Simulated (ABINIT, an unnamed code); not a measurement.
# Ag (Silver): electron-phonon coupling, part 3 of 7

Wanted: the coupling constant λ of Ag (Silver) at ambient pressure.

ABINIT 10.8.3; DFT PBE, scalar-relativistic, plane waves, PseudoDojo norm-conserving pseudopotentials.

So far. Step 3 (Relaxing the cell and atoms): The volume changes by +4.8 % in this run and stands +4.8 % from the first cell. Step 4 (Ground state): The cell stands at -1.8 GPa: the relaxation ran with a smoothed and higher cutoff, and the difference is a stress of the finite basis. The relaxed cell has a = 4.150 Å (conventional setting).

### 6. Phonons on a q mesh

Linear response treats each wavevector of the 4×4×4 mesh in the unit cell; the first-order potentials are kept for the electron-phonon matrix elements.

File dfpt_q.abi:

```
ndtset 7

# wavevectors
qpt1 0.25 0.0 0.0
qpt2 0.5 0.0 0.0
qpt3 0.25 0.25 0.0
qpt4 0.5 0.25 0.0
qpt5 -0.25 0.25 0.0
qpt6 0.5 0.5 0.0
qpt7 -0.25 0.5 0.25

# displacements
getwfk_filepath "gso_WFK"
getwfq_filepath "gso_WFK"
kptopt 3
nqpt 1
rfphon 1
rfatpol 1 1
rfdir 1 1 1
tolvrs 1.0d-10
prtwf 0
prtpot 1

# basis, mesh and filling
ecut 37.0
ngkpt 12 12 12
nshiftk 1
shiftk 0.0 0.0 0.0
istwfk *1
occopt 7
tsmear 0.01
nband 16
nstep 100
diemac 1000000.0
prtebands 0
prtgsr 0

# cell and atoms
acell 5.544751474 5.544751474 5.544751474
rprim 
    0.0 0.7071067812 0.7071067812
    0.7071067812 0.0 0.7071067812
    0.7071067812 0.7071067812 0.0
ntypat 1
znucl 47
natom 1
typat 1
xred 
    0.0 0.0 0.0
pp_dirpath "./pseudo"
pseudos "Ag.upf"
```

On the command line:

```sh
OMP_NUM_THREADS=1 mpirun -n 8 abinit dfpt_q.abi > dfpt_q.log
```

Numbers of over 12 decimals in the logs are rounded to 6 here.

dfpt_q.abo, the main output file:

```text
[banners, grids, parts of the stress and lines that vanish by symmetry left out]
- input  file    -> dfpt_q.abi
- output file    -> dfpt_q.abo
- root for input  files -> dfpt_qi
[...]
DATASET    1 : space group Fm -3 m (#225); Bravais cF (face-center cubic)
[...]
nfft =       32768          nkpt =        1728
[...]
DATASET    2 : space group Fm -3 m (#225); Bravais cF (face-center cubic)
[...]
nfft =       32768          nkpt =        1728
[...]
DATASET    3 : space group Fm -3 m (#225); Bravais cF (face-center cubic)
[...]
nfft =       32768          nkpt =        1728
[...]
DATASET    4 : space group Fm -3 m (#225); Bravais cF (face-center cubic)
[...]
nfft =       32768          nkpt =        1728
[...]
DATASET    5 : space group Fm -3 m (#225); Bravais cF (face-center cubic)
[...]
nfft =       32768          nkpt =        1728
[...]
DATASET    6 : space group Fm -3 m (#225); Bravais cF (face-center cubic)
[...]
nfft =       32768          nkpt =        1728
[...]
DATASET    7 : space group Fm -3 m (#225); Bravais cF (face-center cubic)
[...]
nfft =       32768          nkpt =        1728
[...]
== DATASET  1 ==================================================================
[...]
cutoff_energies: {ecut:  37.0, pawecutdg:  -1.0, }
[...]
Perturbation : displacement of atom   1   along direction   1
[...]
-ETOT  1   1.979413     -7.238E+03 3.000E+01 2.954E+02
 ETOT  2   1.218282     -7.611E-01 9.041E-03 1.062E+03
 ETOT  3   1.180291     -3.799E-02 1.239E-04 3.289E+01
 ETOT  4   1.178012     -2.279E-03 3.758E-06 2.820E+01
 ETOT  5   1.175661     -2.351E-03 7.852E-07 7.258E-02
[...]
At SCF step   12       vres2   =  2.54E-11 < tolvrs=  1.00E-10 =>converged.
[...]
Perturbation : displacement of atom   1   along direction   2
[...]
-ETOT  1   1.185964     -6.521E+03 3.201E+01 4.414E+02
[...]
At SCF step   10       vres2   =  5.43E-12 < tolvrs=  1.00E-10 =>converged.
[...]
Phonon wavevector (reduced coordinates) :  0.25000  0.00000  0.00000
 Phonon energies in Hartree :
[...]
Phonon frequencies in cm-1    :
-  4.806503E+01  4.806503E+01  1.135583E+02
[...]
== DATASET  2 ==================================================================
[...]
cutoff_energies: {ecut:  37.0, pawecutdg:  -1.0, }
[...]
Perturbation : displacement of atom   1   along direction   1
[...]
-ETOT  1   3.069039     -7.211E+03 5.038E+00 2.168E+02
[...]
At SCF step   11       vres2   =  1.08E-11 < tolvrs=  1.00E-10 =>converged.
[...]
Perturbation : displacement of atom   1   along direction   2
[...]
-ETOT  1   1.512369     -6.547E+03 3.198E+01 4.414E+02
[...]
At SCF step    9       vres2   =  2.62E-11 < tolvrs=  1.00E-10 =>converged.
[...]
Phonon wavevector (reduced coordinates) :  0.50000  0.00000  0.00000
 Phonon energies in Hartree :
[...]
Phonon frequencies in cm-1    :
-  7.013007E+01  7.013007E+01  1.583603E+02
[...]
== DATASET  3 ==================================================================
[...]
cutoff_energies: {ecut:  37.0, pawecutdg:  -1.0, }
[...]
Perturbation : displacement of atom   1   along direction   1
[...]
-ETOT  1   2.029995     -7.027E+03 3.015E+01 9.297E+02
[...]
Phonon wavevector (reduced coordinates) :  0.25000  0.25000  0.00000
 Phonon energies in Hartree :
[...]
Phonon frequencies in cm-1    :
-  7.331377E+01  7.331377E+01  1.154353E+02
[...]
== DATASET  4 ==================================================================
[...]
cutoff_energies: {ecut:  37.0, pawecutdg:  -1.0, }
[...]
Perturbation : displacement of atom   1   along direction   1
[...]
-ETOT  1   2.971494     -7.108E+03 5.202E+00 1.733E+02
[...]
Perturbation : displacement of atom   1   along direction   2
[...]
-ETOT  1   2.151231     -6.767E+03 5.523E+00 3.023E+02
[...]
Perturbation : displacement of atom   1   along direction   3
[...]
-ETOT  1   1.857799     -6.612E+03 3.205E+01 4.700E+02
[...]
Phonon wavevector (reduced coordinates) :  0.50000  0.25000  0.00000
 Phonon energies in Hartree :
[...]
Phonon frequencies in cm-1    :
-  8.766352E+01  1.012420E+02  1.446233E+02
[...]
== DATASET  5 ==================================================================
[...]
cutoff_energies: {ecut:  37.0, pawecutdg:  -1.0, }
[...]
Perturbation : displacement of atom   1   along direction   1
[...]
-ETOT  1   2.191514     -6.848E+03 2.998E+01 2.688E+02
[...]
Perturbation : displacement of atom   1   along direction   3
[...]
-ETOT  1   1.495559     -6.549E+03 3.205E+01 4.464E+02
[...]
Phonon wavevector (reduced coordinates) : -0.25000  0.25000  0.00000
 Phonon energies in Hartree :
[...]
Phonon frequencies in cm-1    :
-  6.867586E+01  1.030480E+02  1.353695E+02
[...]
== DATASET  6 ==================================================================
[...]
cutoff_energies: {ecut:  37.0, pawecutdg:  -1.0, }
[...]
Perturbation : displacement of atom   1   along direction   1
[...]
-ETOT  1   2.977302     -6.978E+03 2.932E+01 2.464E+02
[...]
Phonon wavevector (reduced coordinates) :  0.50000  0.50000  0.00000
 Phonon energies in Hartree :
[...]
Phonon frequencies in cm-1    :
-  1.043048E+02  1.043048E+02  1.550011E+02
[...]
== DATASET  7 ==================================================================
[...]
cutoff_energies: {ecut:  37.0, pawecutdg:  -1.0, }
[...]
Perturbation : displacement of atom   1   along direction   1
[...]
-ETOT  1   2.430652     -6.842E+03 3.000E+01 2.117E+02
[...]
At SCF step   12       vres2   =  2.83E-13 < tolvrs=  1.00E-10 =>converged.
[...]
Perturbation : displacement of atom   1   along direction   2
[...]
-ETOT  1   2.814714     -6.951E+03 5.496E+00 1.240E+02
[...]
ETOT  9   2.069059      3.729E-11 3.818E-14 1.498E-10
 ETOT 10   2.069059      3.274E-11 6.720E-16 5.366E-12
 At SCF step   10       vres2   =  5.37E-12 < tolvrs=  1.00E-10 =>converged.
[...]
Phonon wavevector (reduced coordinates) : -0.25000  0.50000  0.25000
 Phonon energies in Hartree :
[...]
Phonon frequencies in cm-1    :
-  9.899093E+01  1.283936E+02  1.283936E+02
[...]
fcart7     0.0000000000E+00  0.0000000000E+00  0.0000000000E+00
       
================================================================================
```

Numbers from this step:

* lowest mode on the q mesh (acoustic ones at the zone centre apart): 48.07 cm⁻¹

Frequencies (cm⁻¹) before the sum rule at the irreducible wavevectors but Γ, which is solved apart; negative means imaginary. Frequencies by wavevector:

| q (fractions) | star | mode 1 | mode 2 | mode 3 |
| --- | --- | --- | --- | --- |
| 0.25 0 0 | 8 | 48.07 | 48.07 | 113.6 |
| 0.5 0 0 | 4 | 70.13 | 70.13 | 158.4 |
| 0.25 0.25 0 | 6 | 73.31 | 73.31 | 115.4 |
| 0.5 0.25 0 | 24 | 87.66 | 101.2 | 144.6 |
| -0.25 0.25 0 | 12 | 68.68 | 103 | 135.4 |
| 0.5 0.5 0 | 3 | 104.3 | 104.3 | 155 |
| -0.25 0.5 0.25 | 6 | 98.99 | 128.4 | 128.4 |

### 7. Dispersion

anaddb transforms the dynamical matrices to force constants and back along the path; points of the mesh come back as solved, but for the sum rule and, in polar crystals, the LO-TO term at Γ; the rest is interpolation.

File anaddb.abi:

```
ddb_filepath "all_DDB"
output_file "anaddb.abo"
outdata_prefix "anaddb"
ifcflag 1
ngqpt 4 4 4
nqshft 1
q1shft 0.0 0.0 0.0
asr 1
chneut 0
dipdip 0
dipquad 0
quadquad 0
enunit 0
eivec 0
nph1l 62
qph1l 
    0.0 0.0 0.0 1.0
    0.05 0.0 0.05 1.0
    0.1 0.0 0.1 1.0
    0.15 0.0 0.15 1.0
    0.2 0.0 0.2 1.0
    0.25 0.0 0.25 1.0
    0.3 0.0 0.3 1.0
    0.35 0.0 0.35 1.0
    0.4 0.0 0.4 1.0
    0.45 0.0 0.45 1.0
    0.5 0.0 0.5 1.0
    0.5125 0.025 0.5125 1.0
    0.525 0.05 0.525 1.0
    0.5375 0.075 0.5375 1.0
    0.55 0.1 0.55 1.0
    0.5625 0.125 0.5625 1.0
    0.575 0.15 0.575 1.0
    0.5875 0.175 0.5875 1.0
    0.6 0.2 0.6 1.0
    0.6125 0.225 0.6125 1.0
    0.625 0.25 0.625 1.0
    0.375 0.375 0.75 1.0
    0.3375 0.3375 0.675 1.0
    0.3 0.3 0.6 1.0
    0.2625 0.2625 0.525 1.0
    0.225 0.225 0.45 1.0
    0.1875 0.1875 0.375 1.0
    0.15 0.15 0.3 1.0
    0.1125 0.1125 0.225 1.0
    0.075 0.075 0.15 1.0
    0.0375 0.0375 0.075 1.0
    0.0 0.0 0.0 1.0
    0.05 0.05 0.05 1.0
    0.1 0.1 0.1 1.0
    0.15 0.15 0.15 1.0
    0.2 0.2 0.2 1.0
    0.25 0.25 0.25 1.0
    0.3 0.3 0.3 1.0
    0.35 0.35 0.35 1.0
    0.4 0.4 0.4 1.0
    0.45 0.45 0.45 1.0
    0.5 0.5 0.5 1.0
    0.5 0.475 0.525 1.0
    0.5 0.45 0.55 1.0
    0.5 0.425 0.575 1.0
    0.5 0.4 0.6 1.0
    0.5 0.375 0.625 1.0
    0.5 0.35 0.65 1.0
    0.5 0.325 0.675 1.0
    0.5 0.3 0.7 1.0
    0.5 0.275 0.725 1.0
    0.5 0.25 0.75 1.0
    0.5 0.225 0.725 1.0
    0.5 0.2 0.7 1.0
    0.5 0.175 0.675 1.0
    0.5 0.15 0.65 1.0
    0.5 0.125 0.625 1.0
    0.5 0.1 0.6 1.0
    0.5 0.075 0.575 1.0
    0.5 0.05 0.55 1.0
    0.5 0.025 0.525 1.0
    0.5 0.0 0.5 1.0
```

File mrgddb.in:

```
all_DDB
merged
8
dfpt_gammao_DDB
dfpt_qo_DS1_DDB
dfpt_qo_DS2_DDB
dfpt_qo_DS3_DDB
dfpt_qo_DS4_DDB
dfpt_qo_DS5_DDB
dfpt_qo_DS6_DDB
dfpt_qo_DS7_DDB
```

On the command line:

```sh
mrgddb < mrgddb.in > mrgddb.log
OMP_NUM_THREADS=1 anaddb anaddb.abi > anaddb.log
```

anaddb.abo, the main output file:

```text
[banners, grids, parts of the stress and lines that vanish by symmetry left out]
-outvars_anaddb: echo values of input variables ----------------------

 Flags :
[...]
Phonon wavevector (reduced coordinates) :  0.00000  0.00000  0.00000
 Phonon energies in Hartree :
[...]
Phonon frequencies in cm-1    :
-  0.000000E+00  0.000000E+00  0.000000E+00
[...]
Phonon wavevector (reduced coordinates) :  0.05000  0.00000  0.05000
 Phonon energies in Hartree :
[...]
Phonon frequencies in cm-1    :
-  1.541201E+01  1.541201E+01  2.603685E+01
[...]
Phonon wavevector (reduced coordinates) :  0.10000  0.00000  0.10000
 Phonon energies in Hartree :
[...]
Phonon frequencies in cm-1    :
-  3.086789E+01  3.086789E+01  5.142466E+01
[...]
Phonon wavevector (reduced coordinates) :  0.15000  0.00000  0.15000
 Phonon energies in Hartree :
[...]
Phonon frequencies in cm-1    :
-  4.609739E+01  4.609739E+01  7.537608E+01
[...]
Phonon wavevector (reduced coordinates) :  0.20000  0.00000  0.20000
 Phonon energies in Hartree :
[...]
Phonon frequencies in cm-1    :
-  6.049610E+01  6.049610E+01  9.699453E+01
  Phonon wavevector (reduced coordinates) :  0.25000  0.00000  0.25000
 Phonon energies in Hartree :
[...]
Phonon frequencies in cm-1    :
-  7.337856E+01  7.337856E+01  1.154764E+02
  Phonon wavevector (reduced coordinates) :  0.30000  0.00000  0.30000
 Phonon energies in Hartree :
[...]
Phonon frequencies in cm-1    :
-  8.424912E+01  8.424912E+01  1.303360E+02
  Phonon wavevector (reduced coordinates) :  0.35000  0.00000  0.35000
 Phonon energies in Hartree :
[...]
Phonon frequencies in cm-1    :
-  9.287724E+01  9.287724E+01  1.414871E+02
  Phonon wavevector (reduced coordinates) :  0.40000  0.00000  0.40000
 Phonon energies in Hartree :
[...]
Phonon frequencies in cm-1    :
-  9.917389E+01  9.917389E+01  1.491357E+02
  Phonon wavevector (reduced coordinates) :  0.45000  0.00000  0.45000
 Phonon energies in Hartree :
[...]
Phonon frequencies in cm-1    :
-  1.030407E+02  1.030407E+02  1.535771E+02
  Phonon wavevector (reduced coordinates) :  0.50000  0.00000  0.50000
 Phonon energies in Hartree :
[...]
Phonon frequencies in cm-1    :
-  1.043503E+02  1.043503E+02  1.550318E+02
  Phonon wavevector (reduced coordinates) :  0.51250  0.02500  0.51250
 Phonon energies in Hartree :
[...]
Phonon frequencies in cm-1    :
-  1.042306E+02  1.045196E+02  1.548631E+02
  Phonon wavevector (reduced coordinates) :  0.52500  0.05000  0.52500
 Phonon energies in Hartree :
[...]
Phonon frequencies in cm-1    :
-  1.038730E+02  1.050266E+02  1.543591E+02
  Phonon wavevector (reduced coordinates) :  0.53750  0.07500  0.53750
 Phonon energies in Hartree :
[...]
Phonon frequencies in cm-1    :
-  1.032825E+02  1.058687E+02  1.535255E+02
[...]
Phonon wavevector (reduced coordinates) :  0.50000  0.17500  0.67500
 Phonon energies in Hartree :
[...]
Phonon frequencies in cm-1    :
-  1.000497E+02  1.167791E+02  1.403832E+02
  Phonon wavevector (reduced coordinates) :  0.50000  0.15000  0.65000
 Phonon energies in Hartree :
[...]
Phonon frequencies in cm-1    :
-  1.007588E+02  1.134952E+02  1.439340E+02
  Phonon wavevector (reduced coordinates) :  0.50000  0.12500  0.62500
 Phonon energies in Hartree :
[...]
Phonon frequencies in cm-1    :
-  1.015684E+02  1.106691E+02  1.471164E+02
  Phonon wavevector (reduced coordinates) :  0.50000  0.10000  0.60000
 Phonon energies in Hartree :
[...]
Phonon frequencies in cm-1    :
-  1.024020E+02  1.083554E+02  1.498507E+02
  Phonon wavevector (reduced coordinates) :  0.50000  0.07500  0.57500
 Phonon energies in Hartree :
[...]
Phonon frequencies in cm-1    :
-  1.031742E+02  1.065767E+02  1.520645E+02
  Phonon wavevector (reduced coordinates) :  0.50000  0.05000  0.55000
 Phonon energies in Hartree :
[...]
Phonon frequencies in cm-1    :
-  1.038004E+02  1.053288E+02  1.536955E+02
  Phonon wavevector (reduced coordinates) :  0.50000  0.02500  0.52500
 Phonon energies in Hartree :
[...]
Phonon frequencies in cm-1    :
-  1.042086E+02  1.045930E+02  1.546950E+02
  Phonon wavevector (reduced coordinates) :  0.50000  0.00000  0.50000
 Phonon energies in Hartree :
[...]
Phonon frequencies in cm-1    :
-  1.043503E+02  1.043503E+02  1.550318E+02
-
```

This step gave:

| Quantity | Value |
| --- | --- |
| lowest frequency on the path | 0 cm⁻¹ |

Anaddb. Phonon branches along the path, in cm⁻¹:

| point | branch 1 | branch 2 | branch 3 |
| --- | --- | --- | --- |
| Γ | 0 | 0 | 0 |
| halfway | 73 | 73 | 116 |
| X | 104 | 104 | 155 |
| halfway | 101 | 108 | 151 |
| U | 94 | 120 | 140 |
| jump to K | 94 | 120 | 140 |
| halfway | 53 | 80 | 123 |
| Γ | 0 | 0 | 0 |
| halfway | 48 | 48 | 114 |
| L | 70 | 70 | 158 |
| halfway | 82 | 103 | 146 |
| W | 99 | 128 | 128 |
| halfway | 102 | 111 | 147 |
| X | 104 | 104 | 155 |

The phonon branches as a text plot (rows in cm⁻¹):

```
    155 |           ***                         *****          **
    148 |         **   **                      *     **       *
    142 |        *       **                   *        *    **
    135 |                   ****                        *  *
    129 |       *          *                 *           **
    122 |                 * *   *                          *
    116 |      *        **                  *           *   **
    109 |              *     **  *                     *      *
    102 |         ******                              *    ******
     96 |    **  *      ***    *           *         *   **
     89 |                  *                           **
     83 |       *           *   * **                * *
     76 |   *  *                          *        ***
     69 |                    **                *****
     63 |    **                * *            *
     56 |                           *        *
     50 |  *                    * **     *  *
     43 |   *                    *
     36 |                                  *
     30 |  *                      ****    *
     23 | *                         *   **
     16 | *                          *
     10 |                            *  *
      3 |*                            **
         Γ           X  U|K            Γ         L        W     X
```

All branches are real along the path.

(Continued in part 4 of 7.)

[Host names and launcher messages were left out of these logs when they were recorded.]

[Logs are printed without paths, hosts, clocks, repeated set-up lines and the standing remarks that a program may print on its own settings, such as how far it seeks lower states.]

[Hosts, paths, dates, database ids (printed as entryN), source tags and the programs' standing remarks are cut or masked in the printed files.]
